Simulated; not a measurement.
Two G0W0 runs on SiO2 (I2_12_12_1).

```cif
data_structure
_symmetry_space_group_name_H-M 'P 1'
_symmetry_Int_Tables_number 1
_cell_length_a 8.3512
_cell_length_b 8.3512
_cell_length_c 8.3512
_cell_angle_alpha 151.472
_cell_angle_beta 149.309
_cell_angle_gamma 42.395
_cell_volume 141.63
loop_
_atom_site_label
_atom_site_type_symbol
_atom_site_fract_x
_atom_site_fract_y
_atom_site_fract_z
_atom_site_occupancy
Si1 Si 0.56079 0.81079 0.75000 1
Si2 Si 0.93921 0.68921 0.25000 1
Si3 Si 0.81276 0.06276 0.75000 1
Si4 Si 0.68724 0.43724 0.25000 1
O5 O 0.70023 0.36797 0.81133 1
O6 O 0.05663 0.88890 0.68867 1
O7 O 0.79977 0.61110 0.66773 1
O8 O 0.44337 0.13203 0.83227 1
O9 O 0.25000 0.57920 0.32920 1
O10 O 0.75000 0.92080 0.17080 1
O11 O 0.56295 0.75000 0.31295 1
O12 O 0.93705 0.25000 0.18705 1
```

Geometry: measured cell, ions relaxed with LDA. The runs that relaxed it are not among those shown.

The first (start LDA, 4×4×4 mesh, 321 empty bands, screening to 300 eV, PAW set soft_1 files; 1 × NVIDIA H100 80GB HBM3 (shared by 6 runs) with 3 threads of AMD EPYC 7R13 (Zen 3), shared host) gave, on its mesh: starting gap 5.40 eV, G0W0 gap 8.46 eV, RPA ε∞ (mean) 2.51, 78 s.

**Question.** The second changes mesh from 4×4×4 to 2×2×2 and screening cutoff (eV) from 300 to 100. What does it give?

It gave: starting gap 5.40 eV, G0W0 gap 8.36 eV, RPA ε∞ (mean) 2.56, 8.2 s. The G0W0 gap moves by −0.11 eV, −0.002 eV from the start and −0.10 eV from the correction. Σc changes by +0.08 eV at the valence top and −0.15 eV at the conduction bottom, and Σx − Vxc between them by +0.13 eV.

Limits: not at the basis limit; coarse k mesh.

[Paths, hosts, dates, memory and timing lines, banners, echoed tables and standing remarks are left out of the program output.]

[Logs are printed without paths, hosts, clocks, repeated set-up lines and the standing remarks that a program may print on its own settings, such as how far it seeks lower states.]

[Runs of the session that timed out or met a known fault of the program may be left out.]

[Cells called generated may have been cut or substituted from an entry of the Crystallography Open Database or the Materials Project.]

[Hosts, paths, dates, database ids (printed as entryN), source tags and the programs' standing remarks are cut or masked in the printed files.]
